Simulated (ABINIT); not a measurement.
# Ag (Silver): phonons and their coupling to the electrons, part 5 of 5

Aim: phonons of metallic Ag (Silver) and how strongly they couple to the electrons.

ABINIT 10.8.3; DFT PBE, scalar-relativistic, plane waves, PseudoDojo norm-conserving pseudopotentials.

So far, electron-phonon coupling constant: step 10 (coupling on the Fermi surface) 0.133. Also logarithmic mean frequency weighted by the coupling (K): step 10 145. The relaxed cell has a = 4.150 Å (conventional setting).

**11. Electron-phonon sums**

The same sum with Gaussians of 0.14 eV shows how far λ hangs on the way of summing.

The input, eph.abi:

```
# electron-phonon driver
optdriver 7
eph_task 1
getwfk_filepath "nscfo_WFK"
getddb_filepath "all_DDB"
getdvdb_filepath "all_DVDB"
ddb_ngqpt 4 4 4
eph_intmeth 1
eph_fsmear 0.005
eph_fsewin 0.15
symdynmat 0
dipdip 0
dipquad 0
quadquad 0
ph_ngqpt 12 12 12
ph_nqshift 1
ph_qshift 0.0 0.0 0.0
ph_intmeth 1
ph_smear 3.0 meV
ph_ndivsm 8
ph_nqpath 3
ph_qpath 
    0.0 0.0 0.0
    0.5 0.0 0.5
    0.625 0.25 0.625
prtphdos 0

# basis, mesh and filling
ecut 37.0
ngkpt 36 36 36
nshiftk 1
shiftk 0.0 0.0 0.0
istwfk *1
occopt 7
tsmear 0.01
nband 16
nstep 100
diemac 1000000.0
prtebands 0
prtgsr 0

# cell and atoms
acell 3*1.0 Angstrom
rprim 
    0.0 2.07476169 2.07476169
    2.07476169 0.0 2.07476169
    2.07476169 2.07476169 0.0
ntypat 1
znucl 47
natom 1
typat 1
xred 
    0.0 0.0 0.0
pp_dirpath "./pseudo"
pseudos "Ag.upf"
```

The run is started by

```sh
> OMP_NUM_THREADS=1 mpirun -n 16 abinit eph.abi > eph.log
```

eph.abo, the main output file:

```text
[banners, grids, parts of the stress and lines that vanish by symmetry left out]
- input  file    -> eph.abi
- output file    -> eph.abo
- root for input  files -> ephi
- root for output files -> epho

 Symmetries : space group Fm -3 m (#225); Bravais cF (face-center cubic)
================================================================================
 Values of the parameters that define the memory need of the present run
     intxc =       0    ionmov =       0      iscf =       7    lmnmax =       6
     lnmax =       6     mgfft =      32  mpssoang =       3    mqgrid =    3001
     natom =       1  nloc_mem =       1    nspden =       1   nspinor =       1
    nsppol =       1      nsym =      48    n1xccc =    2501    ntypat =       1
    occopt =       7   xclevel =       2
-    mband =          16        mffmem =           1         mkmem =          78
       mpw =        1316          nfft =       32768          nkpt =        1240
================================================================================
================================================================================

--------------------------------------------------------------------------------
------------- Echo of variables that govern the present computation ------------
--------------------------------------------------------------------------------
-
- outvars: echo of selected default values
-   iomode0 =  0 , fftalg0 =312 , wfoptalg0 =  0
-
- outvars: echo of global parameters not present in the input file
-  max_nthreads =    1
-
 -outvars: echo values of preprocessed input variables --------
            acell      1.8897261259E+00  1.8897261259E+00  1.8897261259E+00 Bohr
              amu      1.07868200E+02
        ddb_ngqpt        4    4    4
           dipdip           0
          dipquad           0
             ecut      3.70000000E+01 Hartree
       eph_fsewin      1.50000000E-01 Hartree
       eph_fsmear      5.00000000E-03 Hartree
      eph_intmeth           1
-          fftalg         312
           istwfk        1    0    0    0    0    0    0    0    0    0
                         0    0    0    0    0    0    0    0    1    0
                         0    0    0    0    0    0    0    0    0    0
                         0    0    0    0    0    0    0    0    0    0
                         0    0    0    0    0    0    0    0    0    0
                       outvar_i_n : Printing only first  50 k-points.
              ixc     -101130
              kpt      0.00000000E+00  0.00000000E+00  0.00000000E+00
                       2.77777778E-02  0.00000000E+00  0.00000000E+00
                       5.55555556E-02  0.00000000E+00  0.00000000E+00
                       8.33333333E-02  0.00000000E+00  0.00000000E+00
                       [...]
                       outvar_i_n : Printing only first  50 k-points.
         kptrlatt       36    0    0      0   36    0      0    0   36
          kptrlen      1.99611053E+02
P           mkmem          78
            natom           1
            nband          16
            ngfft          32      32      32
             nkpt        1240
            nstep         100
             nsym          48
           ntypat           1
              occ      2.000000  2.000000  2.000000  2.000000  2.000000  2.000000
                       2.000000  2.000000  2.000000  1.000000  0.000000  0.000000
                       0.000000  0.000000  0.000000  0.000000
                       2.000000  2.000000  2.000000  2.000000  2.000000  2.000000
                       [...]
                       prtocc : prtvol=0, do not print more k-points.
           occopt           7
        optdriver           7
       ph_intmeth        1
        ph_ndivsm           8
         ph_ngqpt       12   12   12
        ph_nqpath           3
         ph_smear      1.10247967E-04 Hartree
        prtebands           0
           prtgsr           0
         prtphdos           0
         quadquad           0
            rprim      0.0000000000E+00  2.0747616900E+00  2.0747616900E+00
                       2.0747616900E+00  0.0000000000E+00  2.0747616900E+00
                       2.0747616900E+00  2.0747616900E+00  0.0000000000E+00
          spgroup         225
        symdynmat        0
           symrel      1  0  0   0  1  0   0  0  1      -1  0  0   0 -1  0   0  0 -1
                       0 -1  1   0 -1  0   1 -1  0       0  1 -1   0  1  0  -1  1  0
                      -1  0  0  -1  0  1  -1  1  0       1  0  0   1  0 -1   1 -1  0
                       0  1 -1   1  0 -1   0  0 -1       0 -1  1  -1  0  1   0  0  1
                       [...]
            typat      1
              wtk        0.00002    0.00017    0.00017    0.00017    0.00017    0.00017
                         0.00017    0.00017    0.00017    0.00017    0.00017    0.00017
                         0.00017    0.00017    0.00017    0.00017    0.00017    0.00017
                         0.00009    0.00013    0.00051    0.00051    0.00051    0.00051
                       [...]
                       outvars : Printing only first  50 k-points.
            znucl       47.00000

================================================================================

 chkinp: Checking input parameters for consistency.

================================================================================
== DATASET  1 ==================================================================
-   mpi_nproc: 16, omp_nthreads: 1 (-1 if OMP is not activated)

--- !DatasetInfo
iteration_state: {dtset: 1, }
dimensions: {natom: 1, nkpt: 1240, mband: 16, nsppol: 1, nspinor: 1, nspden: 1, mpw: 1316, }
cutoff_energies: {ecut:  37.0, pawecutdg:  -1.0, }
electrons: {nelect:   1.90000000E+01, charge:   0.00000000E+00, occopt:   7.00000000E+00, tsmear:   1.00000000E-02, }
meta: {optdriver: 7, eph_task: 1, }
...

 mkfilename: getwfk from: nscfo_WFK

 mkfilename: getddb from: all_DDB

 mkfilename: getdvdb from: all_DVDB

- Reading GS states from WFK file: nscfo_WFK
- Reading DDB from file: all_DDB
- Reading DVDB from file: all_DVDB

  ==== Info on the Cryst% object ====
 Real(R)+Recip(G) space primitive vectors, cartesian coordinates (Bohr,Bohr^-1):
 R(1)=  0.0000000  3.9207314  3.9207314  G(1)= -0.1275272  0.1275272  0.1275272
 R(2)=  3.9207314  0.0000000  3.9207314  G(2)=  0.1275272 -0.1275272  0.1275272
 R(3)=  3.9207314  3.9207314  0.0000000  G(3)=  0.1275272  0.1275272 -0.1275272
 Unit cell volume ucvol=  1.2054002E+02 bohr^3
 Angles (23,13,12)=  6.00000000E+01  6.00000000E+01  6.00000000E+01 degrees
 Time-reversal symmetry is present
 Reduced atomic positions [iatom, xred, symbol]:
    1)    0.0000000  0.0000000  0.0000000  Ag

 DDB file with 8 blocks has been read.
- Cannot find dielectric tensor and Born effective charges in DDB file: all_DDB
 Values initialized with zeros.
- Cannot find quadrupole tensor in DDB file: all_DDB
 Values initialized with zeros.
       Homogeneous q point set in the B.Z.
 Grid q points  :       64
  1)   0.00000000E+00  0.00000000E+00  0.00000000E+00
  2)   2.50000000E-01  0.00000000E+00  0.00000000E+00
  3)   5.00000000E-01  0.00000000E+00  0.00000000E+00
  4)  -2.50000000E-01  0.00000000E+00  0.00000000E+00
  5)   0.00000000E+00  2.50000000E-01  0.00000000E+00
  6)   2.50000000E-01  2.50000000E-01  0.00000000E+00
  7)   5.00000000E-01  2.50000000E-01  0.00000000E+00
  8)  -2.50000000E-01  2.50000000E-01  0.00000000E+00
  9)   0.00000000E+00  5.00000000E-01  0.00000000E+00
 10)   2.50000000E-01  5.00000000E-01  0.00000000E+00
 11)   5.00000000E-01  5.00000000E-01  0.00000000E+00
 12)  -2.50000000E-01  5.00000000E-01  0.00000000E+00
 13)   0.00000000E+00 -2.50000000E-01  0.00000000E+00
 14)   2.50000000E-01 -2.50000000E-01  0.00000000E+00
[...]
58)   2.50000000E-01  5.00000000E-01 -2.50000000E-01
 59)   5.00000000E-01  5.00000000E-01 -2.50000000E-01
 60)  -2.50000000E-01  5.00000000E-01 -2.50000000E-01
 61)   0.00000000E+00 -2.50000000E-01 -2.50000000E-01
 62)   2.50000000E-01 -2.50000000E-01 -2.50000000E-01
 63)   5.00000000E-01 -2.50000000E-01 -2.50000000E-01
 64)  -2.50000000E-01 -2.50000000E-01 -2.50000000E-01

 The interatomic forces have been obtained

--- Pseudopotential description ------------------------------------------------
- pspini: atom type   1  psp file is ./pseudo/Ag.upf

   5.23596048E+02                                ecore*ucvol(ha*bohr**3)
--------------------------------------------------------------------------------

 Linear tetrahedron method.
 Mesh step:  10.0 (meV) with npts: 13421
 From emin: -89.9 to emax:  44.3 (eV)
 Number of k-points in the IBZ: 1240
 Fermi level:   1.02187525E+01 (eV)
 Total electron DOS at Fermi level in states/eV:   2.77248386E-01
 Total number of electrons at eF:   19.0

- Writing electron DOS to file: epho_EDOS

 ==== Fermi surface info ====
 FS integration done with gaussian method and broadening:  0.1 (meV)
 Total number of k-points in the full mesh: 46656
 For spin: 1
    Number of BZ k-points close to the Fermi surface: 46656 [100.0 %]
    Maximum number of bands crossing the Fermi level: 5
    min band: 7
    Max band: 11

 q-point =    0.000000E+00    0.000000E+00    0.000000E+00
 Mode number    Frequency (Ha)  Linewidth (Ha)  Lambda(q,n)
    1        0.000000E+00    0.000000E+00    0.000000E+00
    2        0.000000E+00    0.000000E+00    0.000000E+00
    3        0.000000E+00    0.000000E+00    0.000000E+00

 q-point =    2.500000E-01    0.000000E+00    0.000000E+00
 Mode number    Frequency (Ha)  Linewidth (Ha)  Lambda(q,n)
    1        2.194504E-04    6.764958E-08    5.926836E-02
    2        2.194504E-04    6.764956E-08    5.926834E-02
    3        5.176001E-04    2.154133E-07    3.392456E-02

 q-point =    5.000000E-01    0.000000E+00    0.000000E+00
 Mode number    Frequency (Ha)  Linewidth (Ha)  Lambda(q,n)
    1        3.198447E-04    4.854033E-08    2.001958E-02
    2        3.198447E-04    4.854031E-08    2.001957E-02
    3        7.216791E-04    4.776936E-07    3.869828E-02

 q-point =    2.500000E-01    2.500000E-01    0.000000E+00
 Mode number    Frequency (Ha)  Linewidth (Ha)  Lambda(q,n)
    1        3.343373E-04    7.422181E-08    2.801511E-02
    2        3.343373E-04    7.422182E-08    2.801511E-02
    3        5.261494E-04    6.043175E-07    9.210378E-02

 q-point =    5.000000E-01    2.500000E-01    0.000000E+00
 Mode number    Frequency (Ha)  Linewidth (Ha)  Lambda(q,n)
    1        3.996713E-04    2.137436E-07    5.645698E-02
[...]
q-point =   -2.500000E-01    2.500000E-01    0.000000E+00
 Mode number    Frequency (Ha)  Linewidth (Ha)  Lambda(q,n)
[...]
3        6.169487E-04    6.064579E-07    6.722533E-02

 q-point =    5.000000E-01    5.000000E-01    0.000000E+00
 Mode number    Frequency (Ha)  Linewidth (Ha)  Lambda(q,n)
    1        4.754551E-04    3.632185E-08    6.779212E-03
    2        4.754551E-04    3.632185E-08    6.779212E-03
    3        7.063768E-04    8.058156E-07    6.813861E-02

 q-point =   -2.500000E-01    5.000000E-01    2.500000E-01
 Mode number    Frequency (Ha)  Linewidth (Ha)  Lambda(q,n)
    1        4.512545E-04    8.444584E-07    1.749708E-01
    2        5.851727E-04    5.880461E-07    7.245590E-02
    3        5.851727E-04    5.880452E-07    7.245579E-02

 lambda=   0.1683

== END DATASET(S) ==============================================================
================================================================================

 -outvars: echo values of variables after computation
            acell      1.8897261259E+00  1.8897261259E+00  1.8897261259E+00 Bohr
           etotal      0.0000000000E+00
            fcart      0.0000000000E+00  0.0000000000E+00  0.0000000000E+00
           strten      0.0000000000E+00  0.0000000000E+00  0.0000000000E+00
================================================================================
```

Wall time 2.8 min (16 MPI ranks of Arm Neoverse V2, shared host).

This step gave:

| Property | Result |
| --- | --- |
| electron-phonon coupling constant | 0.1683 |
| logarithmic mean frequency weighted by the coupling | 145.2 K |

Couplings of single modes at the solved wavevectors; frequencies and widths converted from Hartree. Mode couplings:

```tsv
q (fractions)	mode	frequency (cm⁻¹)	lambda	linewidth (GHz)
0.25 0 0	1	48.2	0.0593	0.45
0.25 0 0	2	48.2	0.0593	0.45
0.25 0 0	3	113.6	0.0339	1.42
0.5 0 0	1	70.2	0.02	0.32
0.5 0 0	2	70.2	0.02	0.32
0.5 0 0	3	158.4	0.0387	3.14
0.25 0.25 0	1	73.4	0.028	0.49
0.25 0.25 0	2	73.4	0.028	0.49
0.25 0.25 0	3	115.5	0.0921	3.98
0.5 0.25 0	1	87.7	0.0565	1.41
0.5 0.25 0	2	101.3	0.0907	3.01
0.5 0.25 0	3	144.7	0.0436	2.95
-0.25 0.25 0	1	68.7	0.0075	0.11
-0.25 0.25 0	2	103.1	0.0591	2.04
-0.25 0.25 0	3	135.4	0.0672	3.99
0.5 0.5 0	1	104.4	0.0068	0.24
0.5 0.5 0	2	104.4	0.0068	0.24
0.5 0.5 0	3	155	0.0681	5.3
-0.25 0.5 0.25	1	99	0.175	5.56
-0.25 0.5 0.25	2	128.4	0.0725	3.87
-0.25 0.5 0.25	3	128.4	0.0725	3.87
```

ω_log is not in the output file: it is worked out here from the mode couplings with the weights of the stars. The run also writes an interpolated α²F; it is smeared by 3 meV, which distorts soft spectra, and is not used here.

λ sums to 0.17 on the q mesh, where the acoustic modes at Γ count as zero, against 0.13 by tetrahedra; the strongest single coupling, 0.17, is that of mode 1 at q = (-0.25 0.5 0.25).

**12. Electron-phonon sums**

The same sum with Gaussians of 0.27 eV shows how far λ hangs on the way of summing.

eph.abi, as its differences from that of step 11:

```diff
@@ -8,3 +8,3 @@
 eph_intmeth 1
-eph_fsmear 0.005
+eph_fsmear 0.01
 eph_fsewin 0.15
```

eph.abo, the main output file:

```text
[banners, grids, parts of the stress and lines that vanish by symmetry left out]
- input  file    -> eph.abi
- output file    -> eph.abo
- root for input  files -> ephi
[...]
Symmetries : space group Fm -3 m (#225); Bravais cF (face-center cubic)
[...]
mpw =        1316          nfft =       32768          nkpt =        1240
[...]
== DATASET  1 ==================================================================
[...]
cutoff_energies: {ecut:  37.0, pawecutdg:  -1.0, }
[...]
Total number of k-points in the full mesh: 46656
[...]
lambda=   0.1440
[...]
fcart      0.0000000000E+00  0.0000000000E+00  0.0000000000E+00
           strten      0.0000000000E+00  0.0000000000E+00  0.0000000000E+00
================================================================================

[key lines of the parts left out:]
Fermi level:   1.02187525E+01 (eV)
```

Run time: 2.7 min. Hardware: 16 MPI ranks; 44 min of CPU time.

This step gave:

* electron-phonon coupling constant: 0.144
* logarithmic mean frequency weighted by the coupling: 140.1 K

Couplings of single modes at the solved wavevectors; frequencies and widths converted from Hartree. Mode couplings:

```tsv
q (fractions)	mode	frequency (cm⁻¹)	lambda	linewidth (GHz)
0.25 0 0	1	48.2	0.0619	0.46
0.25 0 0	2	48.2	0.0619	0.46
0.25 0 0	3	113.6	0.0435	1.82
0.5 0 0	1	70.2	0.0184	0.29
0.5 0 0	2	70.2	0.0184	0.29
0.5 0 0	3	158.4	0.0367	2.98
0.25 0.25 0	1	73.4	0.03	0.52
0.25 0.25 0	2	73.4	0.03	0.52
0.25 0.25 0	3	115.5	0.0679	2.93
0.5 0.25 0	1	87.7	0.0477	1.19
0.5 0.25 0	2	101.3	0.0719	2.39
0.5 0.25 0	3	144.7	0.0339	2.3
-0.25 0.25 0	1	68.7	0.0288	0.44
-0.25 0.25 0	2	103.1	0.0459	1.58
-0.25 0.25 0	3	135.4	0.0538	3.2
0.5 0.5 0	1	104.4	0.0065	0.23
0.5 0.5 0	2	104.4	0.0065	0.23
0.5 0.5 0	3	155	0.0334	2.6
-0.25 0.5 0.25	1	99	0.1254	3.98
-0.25 0.5 0.25	2	128.4	0.0582	3.11
-0.25 0.5 0.25	3	128.4	0.0582	3.11
```

ω_log is not in the output file: it is worked out here from the mode couplings with the weights of the stars. The run also writes an interpolated α²F; it is smeared by 3 meV, which distorts soft spectra, and is not used here.

λ sums to 0.14 on the q mesh, where the acoustic modes at Γ count as zero, against 0.13 by tetrahedra; the strongest single coupling, 0.13, is that of mode 1 at q = (-0.25 0.5 0.25).

**13. The ways of summing compared**

On a dense enough mesh, tetrahedra and narrow Gaussians give the same coupling.

λ by way of summing:

```tsv
Fermi-surface sums	lambda (q mesh)	ω_log (K)	CPU time (s)
tetrahedra	0.1331	145	701.7
Gaussian 0.005 Ha	0.1683	145.2	2646
Gaussian 0.01 Ha	0.144	140.1	2619
```

An estimate of Tc was made after this but is left out, as negligible.

On the q mesh λ spans 0.13 to 0.17, so the value hangs on the way of summing and is not settled.

**14. Results**

```
space group after relaxation                                       : Fm-3m
volume per atom                                                    : 17.9 Å³
q mesh                                                             : 4×4×4
lowest mode on the q mesh (acoustic ones at the zone centre apart) : 48.1 cm⁻¹
zero-point energy per atom                                         : 18.8 meV
heat capacity at 300 K                                             : 24.4 J/(mol atoms K)
vibrational entropy at 300 K                                       : 44.6 J/(mol atoms K)
electron-phonon coupling constant                                  : 0.133
logarithmic mean frequency weighted by the coupling                : 145 K
density of states at the Fermi level                               : 0.277 states/eV/cell
imaginary modes on the q mesh                                      : none
```

These meshes don't fix the electron-phonon coupling of Ag (Silver): λ on the q mesh runs from 0.13 to 0.17 with the way of summing, weak coupling throughout. Ag (Silver) is dynamically stable on the 4×4×4 mesh; its spectrum reaches 158 cm⁻¹. The base run prints -1.8 GPa, mostly the error of a finite basis; the relaxation, with a smoothed and higher cutoff, had brought the cell to rest. An error of this size shows a cutoff that is short for these files. These are harmonic frequencies at zero temperature: anharmonic shifts and linewidths and thermal expansion are left out. In a metal the frequencies hang on the k mesh and the smearing, most of all near Kohn anomalies.

[Host names and launcher messages were left out of these logs when they were recorded.]

[Logs are printed without paths, hosts, clocks, repeated set-up lines and the standing remarks that a program may print on its own settings, such as how far it seeks lower states.]

[Hosts, paths, dates, database ids (printed as entryN), source tags and the programs' standing remarks are cut or masked in the printed files.]
